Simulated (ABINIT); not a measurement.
# Cs2Se (R-3m): G0W0 with ABINIT, start to end, part 2 of 2

How does a plane-wave GW calculation on Cs2Se (R-3m) run from the first input to the gap?

ABINIT 10.8.3; LDA and many-body steps on it, plane waves. Known limits of the many-body steps: not at the basis limit; no spin-orbit coupling; coarse k mesh.

So far. Step 2 (Ground state): The gap is indirect, with the least direct gap 0.55 eV higher. Step 3 (Empty states on the mesh, 2×2×2 mesh, 132 bands): On this mesh the gap is 1.537 eV.

## Step 4: Screening, 2×2×2 mesh, 120 bands, screening to 106.1 eV

The RPA dielectric matrix is built and inverted for each q.

This step: RPA screening on LDA, plane waves, norm-conserving pseudopotentials.

run.abi

```
acell 3*1.0 Angstrom
rprim 
  2.988946389123 1.725669002376 4.871401696692
  -2.988946389123 1.725669002376 4.871401696692
  -0.000000000000 -3.451338004685 4.871401696716
ntypat 2
znucl 55 34
natom 3
typat 1 1 2
xred 
  0.749449880000 0.749449880000 0.749449880000
  0.250550120000 0.250550120000 0.250550120000
  0.000000000000 0.000000000000 0.000000000000
pp_dirpath "pseudos"
pseudos "Cs.upf, Se.upf"
ecut 48
ngkpt 2 2 2
nshiftk 1
shiftk 0 0 0
kptopt 1
chksymbreak 0
istwfk *1
occopt 1
irdwfk 1
optdriver 3
nband 120
ecuteps 3.9
inclvkb 2
awtr 1
symchi 1
indata_prefix "in"
outdata_prefix "out"
tmpdata_prefix "tmp"
```

On the command line:

```sh
> OMP_NUM_THREADS=1 mpirun -n 4 abinit run.abi > log
```

Numbers of over 12 decimals in the logs are rounded to 6 here.

What it wrote:

```text
.Version 10.8.3 of ABINIT. v10.8.2 released Aug 2026.

 Symmetries : space group R-3 m (#166); Bravais hR (rhombohedral)
[... echo of the input left out ...]
== DATASET  1 ==================================================================
-   mpi_nproc: 4, omp_nthreads: 1 (-1 if OMP is not activated)

--- !DatasetInfo
iteration_state: {dtset: 1, }
dimensions: {natom: 3, nkpt: 4, mband: 120, nsppol: 1, nspinor: 1, nspden: 1, mpw: 16307, }
cutoff_energies: {ecut:  48.0, pawecutdg:  -1.0, }
electrons: {nelect:   4.20000000E+01, charge:   0.00000000E+00, occopt:   1.00000000E+00, tsmear:   1.00000000E-02, }

 SCREENING: Calculation of the susceptibility and dielectric matrices

 Based on a program developped by R.W. Godby, V. Olevano, G. Onida, and L. Reining.
 Incorporated in ABINIT by V. Olevano, G.-M. Rignanese, and M. Torrent.
.Using double precision arithmetic ; gwpc =  8

[... cell and pseudopotentials left out ...]
--------------------------------------------------------------------------------

 ==== K-mesh for the wavefunctions ====
 Number of points in the irreducible wedge :     4
[... list of points left out ...]
 Together with 12 symmetry operations and time-reversal symmetry
 yields     8 points in the full Brillouin Zone.

 ==== Q-mesh for the screening function ====
 Number of points in the irreducible wedge :     4
[... list of points left out ...]
 Together with 12 symmetry operations and time-reversal symmetry
 yields     8 points in the full Brillouin Zone.

 setmesh: FFT mesh size selected  =    45x   45x   45
          total number of points  =        91125

 vcoul_init : cutoff-mode = AUXILIARY_FUNCTION
 q-points for optical limit:   1
     1)      0.000010    0.000020    0.000030

- screening: taking advantage of time-reversal symmetry
- Maximum band index for partially occupied states nbvw = 21
- Remaining bands to be divided among processors   nbcw = 99
- Number of bands treated by each node ~24

 Number of electrons calculated from density =   42.0000; Expected =   42.0000
 average of density, n =  0.041283
 r_s =    1.7949
 omega_plasma =   19.5993 [eV]

 calculating chi0 at frequencies [eV] :
  1    0.000000E+00    0.000000E+00
  2    0.000000E+00    1.959934E+01

--------------------------------------------------------------------------------
  q-point number  1        q = ( 0.000000, 0.000000, 0.000000) [r.l.u.]
--------------------------------------------------------------------------------
[... chi0 elements left out ...]
 For q-point:  0.000010 0.000020 0.000030
  dielectric constant =   4.0803
  dielectric constant without local fields =   5.0962

  Average fulfillment of the sum rule on Im[epsilon] for q-point    1 :     46.18  [%]
[... wings left out ...]
  q-point number  2        q = ( 0.500000, 0.000000, 0.000000) [r.l.u.]
--------------------------------------------------------------------------------
[... chi0 elements left out ...]
  Average fulfillment of the sum rule on Im[epsilon] for q-point    2 :     51.23  [%]

 [... 2 further q-points ...]
```

It took 41 s on 4 MPI ranks of Arm Neoverse V1, shared host; peak memory 2 GiB; 2.8 min of CPU time.

Numbers from this step:

* ε∞ with local fields, on this mesh, along the program's q direction: 4.080
* the same without local fields: 5.096
* plasma frequency: 19.60 eV
* plane waves in the screening matrix: 339

Local fields lower ε∞ by 20 %. On a Γ-centred mesh this coarse the value itself is usually too large, while a short band sum pulls it down.

## Step 5: Self-energy, 2×2×2 mesh, 120 bands, screening to 106.1 eV

The self-energy is evaluated for the states that the input lists, and the levels follow from it, in one-shot runs by the linearised quasiparticle equation.

This step: G0W0 on LDA, plane waves, norm-conserving pseudopotentials.

run.abi, as its differences from that of step 4:

```diff
@@ -24,8 +24,17 @@
 irdwfk 1
-optdriver 3
+optdriver 4
 nband 120
+gwcalctyp 0
+ecutsigx 48
+symsigma 1
+nkptgw 2
+kptgw 
+  0.5000000000 0.5000000000 0.0000000000
+  0.0000000000 0.0000000000 0.0000000000
+bdgw 
+  20 23
+  19 24
 ecuteps 3.9
-inclvkb 2
-awtr 1
-symchi 1
+irdscr 1
+ppmodel 1
 indata_prefix "in"
```

What it wrote:

```text
.Version 10.8.3 of ABINIT. v10.8.2 released Aug 2026.

 Symmetries : space group R-3 m (#166); Bravais hR (rhombohedral)
[... echo of the input left out ...]
== DATASET  1 ==================================================================
-   mpi_nproc: 4, omp_nthreads: 1 (-1 if OMP is not activated)

--- !DatasetInfo
iteration_state: {dtset: 1, }
dimensions: {natom: 3, nkpt: 4, mband: 120, nsppol: 1, nspinor: 1, nspden: 1, mpw: 16307, }
cutoff_energies: {ecut:  48.0, pawecutdg:  -1.0, }
electrons: {nelect:   4.20000000E+01, charge:   0.00000000E+00, occopt:   1.00000000E+00, tsmear:   1.00000000E-02, }

 SIGMA: Calculation of the GW corrections

 Based on a program developped by R.W. Godby, V. Olevano, G. Onida, and L. Reining.
 Incorporated in ABINIT by V. Olevano, G.-M. Rignanese, and M. Torrent.
.Using double precision arithmetic ; gwpc =  8

[... cell and pseudopotentials left out ...]
--------------------------------------------------------------------------------

 ==== K-mesh for the wavefunctions ====
 Number of points in the irreducible wedge :     4
[... list of points left out ...]
 Together with 12 symmetry operations and time-reversal symmetry
 yields     8 points in the full Brillouin Zone.

 ==== Q-mesh for screening function ====
 Number of points in the irreducible wedge :     4
[... list of points left out ...]
 Together with 12 symmetry operations and time-reversal symmetry
 yields     8 points in the full Brillouin Zone.

 vcoul_init : cutoff-mode = AUXILIARY_FUNCTION
 q-points for optical limit:   1
     1)      0.000010    0.000020    0.000030
 setmesh: FFT mesh size selected  =    72x   72x   72
          total number of points  =       373248

 Number of electrons calculated from density =   42.0000; Expected =   42.0000
 average of density, n =  0.041283
 r_s =    1.7949
 omega_plasma =   19.5993 [eV]

 === KS Band Gaps ===
  >>>> For spin  1
   Minimum direct gap =   2.0825 [eV], located at k-point      :   0.0000  0.0000  0.0000
   Fundamental gap    =   1.5373 [eV], Top of valence bands at :   0.5000  0.5000  0.0000
                                       Bottom of conduction at :   0.0000  0.0000  0.0000
 SIGMA fundamental parameters:
 PLASMON POLE MODEL  1
 number of plane-waves for SigmaX                16307
 number of plane-waves for SigmaC and W            339
 number of plane-waves for wavefunctions         16307
 number of bands                                   120
 number of independent spin polarizations            1
 number of spinorial components                      1
 number of k-points in IBZ                           4
 number of q-points in IBZ                           4
 number of symmetry operations                      12
 number of k-points in BZ                            8
 number of q-points in BZ                            8
 number of frequencies for dSigma/dE                 9
 frequency step for dSigma/dE [eV]                0.25
 number of omega for Sigma on real axis              0
 max omega for Sigma on real axis  [eV]           0.00
 zcut for avoiding poles [eV]                     0.10

 EPSILON^-1 parameters (SCR file):
 dimension of the eps^-1 matrix on file            339
 dimension of the eps^-1 matrix used               339
 number of plane-waves for wavefunctions         16307
 number of bands                                   120
 number of q-points in IBZ                           4
 number of frequencies                               2
 number of real frequencies                          1
 number of imag frequencies                          1

 matrix elements of self-energy operator (all in [eV])

 Perturbative Calculation

--- !SelfEnergy_ee
iteration_state: {dtset: 1, }
kpoint     : [   0.500,    0.500,    0.000, ]
spin       : 1
KS_gap     :    2.480
QP_gap     :    3.370
Delta_QP_KS:    0.890
data: !SigmaeeData |
     Band     E0 <VxcDFT>   SigX SigC(E0)      Z dSigC/dE  Sig(E)    E-E0       E
       20   2.045 -12.857 -15.000   1.938   0.787  -0.270 -13.018  -0.161   1.884
       21   2.046 -12.855 -15.000   1.938   0.787  -0.270 -13.018  -0.163   1.883
       22   4.526  -6.098  -2.465  -2.770   0.842  -0.187  -5.371   0.727   5.253
       23   5.724  -7.788  -3.339  -3.057   0.832  -0.202  -6.630   1.158   6.882

--- !SelfEnergy_ee
iteration_state: {dtset: 1, }
kpoint     : [   0.000,    0.000,    0.000, ]
spin       : 1
KS_gap     :    2.082
QP_gap     :    3.115
Delta_QP_KS:    1.033
data: !SigmaeeData |
     Band     E0 <VxcDFT>   SigX SigC(E0)      Z dSigC/dE  Sig(E)    E-E0       E
       19   1.498 -11.765 -13.926   1.843   0.787  -0.270 -12.015  -0.250   1.249
       20   1.498 -11.765 -13.926   1.843   0.787  -0.270 -12.015  -0.250   1.249
       21   1.501 -11.764 -13.924   1.844   0.788  -0.269 -12.013  -0.249   1.252
       22   3.583  -6.391  -2.677  -2.784   0.843  -0.186  -5.607   0.784   4.367
       23   5.322  -7.750  -3.411  -2.976   0.832  -0.202  -6.616   1.134   6.455
       24   5.322  -7.750  -3.411  -2.976   0.832  -0.202  -6.616   1.134   6.455

== END DATASET(S) ==============================================================
================================================================================

 -outvars: echo values of variables after computation  --------
           etotal      0.0000000000E+00
            nband         120
             nkpt           4
          spgroup         166
 [... the other variables as echoed above ...]

 Calculation completed.
```

Wall time 14 s (4 MPI ranks); peak memory 1.6 GiB.

This step gave:

```
G0W0 gap on the points computed              : 2.483 eV
starting gap on the mesh                     : 1.537 eV
k of the valence top                         : 0.5, 0.5, 0
k of the conduction bottom                   : 0, 0, 0
Z at the valence top                         : 0.787
Z at the conduction bottom                   : 0.843
least direct G0W0 gap on the computed points : 3.115 eV
```

The gap on the mesh goes from 1.54 eV to 2.48 eV, a correction of +0.95 eV.

Limits: finite bands, cutoff and mesh; no spin-orbit coupling; coarse k mesh. v1 is the top filled band, c1 the lowest empty one. Levels before and after the correction, in eV, zero at the valence-band top of each column:

|  | conduction bottom | valence top |
| --- | --- | --- |
| Kohn-Sham | 1.54 | 0.00 |
| G0W0 | 2.48 | 0.00 |

|  | level | energy (eV) |
| --- | --- | --- |
| Kohn-Sham | (0.5 0.5 0) v2-v1 | -0.001 |
| Kohn-Sham | (0.5 0.5 0) c1 | 2.479 |
| Kohn-Sham | (0.5 0.5 0) c2 | 3.678 |
| Kohn-Sham | Γ v3-v1 | -0.547 |
| Kohn-Sham | Γ c1 | 1.537 |
| Kohn-Sham | Γ c2-c3 | 3.276 |
| G0W0 | (0.5 0.5 0) v2-v1 | 0.000 |
| G0W0 | (0.5 0.5 0) c1 | 3.369 |
| G0W0 | (0.5 0.5 0) c2 | 4.998 |
| G0W0 | Γ v3-v1 | -0.635 |
| G0W0 | Γ c1 | 2.483 |
| G0W0 | Γ c2-c3 | 4.571 |

## Step 6: Where the time went

Times are wall times on 4 MPI ranks of Arm Neoverse V1, shared host, good to a factor of about two.

| step | time | share | memory (GiB) |
| --- | --- | --- | --- |
| ground state | 2 min | 45 % | 0.73 |
| empty states on the mesh | 94 s | 35 % | 0.55 |
| screening | 41 s | 15 % | 2.0 |
| self-energy | 14 s | 5 % | 1.6 |

## Step 7: What came out

```
LDA gap              : 1.54 eV, indirect
G0W0 gap on the mesh : 2.48 eV
GW settings          : 2×2×2 mesh, 120 bands, screening to 106.1 eV, Godby-Needs plasmon pole
known limits         : not at the basis limit; no spin-orbit coupling; coarse k mesh
```

G0W0 moves the gap on the mesh from 1.54 eV to 2.48 eV (+0.95 eV), with Z of 0.79 and 0.84 at the edges. Local fields lower the RPA ε∞ on this mesh from 5.10 to 4.08; a Γ-centred mesh this coarse tends to raise both, most where the direct gap is narrow, while a short band sum lowers them. Only 2 of the mesh's irreducible points were corrected, so a valley elsewhere could overtake. Bands and cutoff are finite, so the gap is not at the basis limit. The miss can reach some tenths of an eV and take either sign; the mesh is an error of its own. In the G0W0 run levels were corrected at 2 k points alone, so a gap called «on the mesh» is the least over those, and an edge elsewhere would be missed. The 2×2×2 mesh is coarse for this cell, which bears on the long-range parts of exchange and screening. The many-body steps are scalar-relativistic: spin-orbit coupling is not in them.

[Paths, hosts, dates, memory and timing lines, banners, echoed tables and standing remarks are left out of the program output.]

[Logs are printed without paths, hosts, clocks, repeated set-up lines and the standing remarks that a program may print on its own settings, such as how far it seeks lower states.]

[Runs of the session that timed out or met a known fault of the program may be left out.]

[Hosts, paths, dates, database ids (printed as entryN), source tags and the programs' standing remarks are cut or masked in the printed files.]

[G0W0 gaps are taken among the corrected bands and points alone; a level outside them can change the order at an edge.]

[Where the unnamed code stands beside ABINIT at settings called matched, ABINIT's density can come from a denser mesh and the files from another edition; pairs whose starting gaps differed by over 0.03 eV were left out, so agreement reads better than it is.]
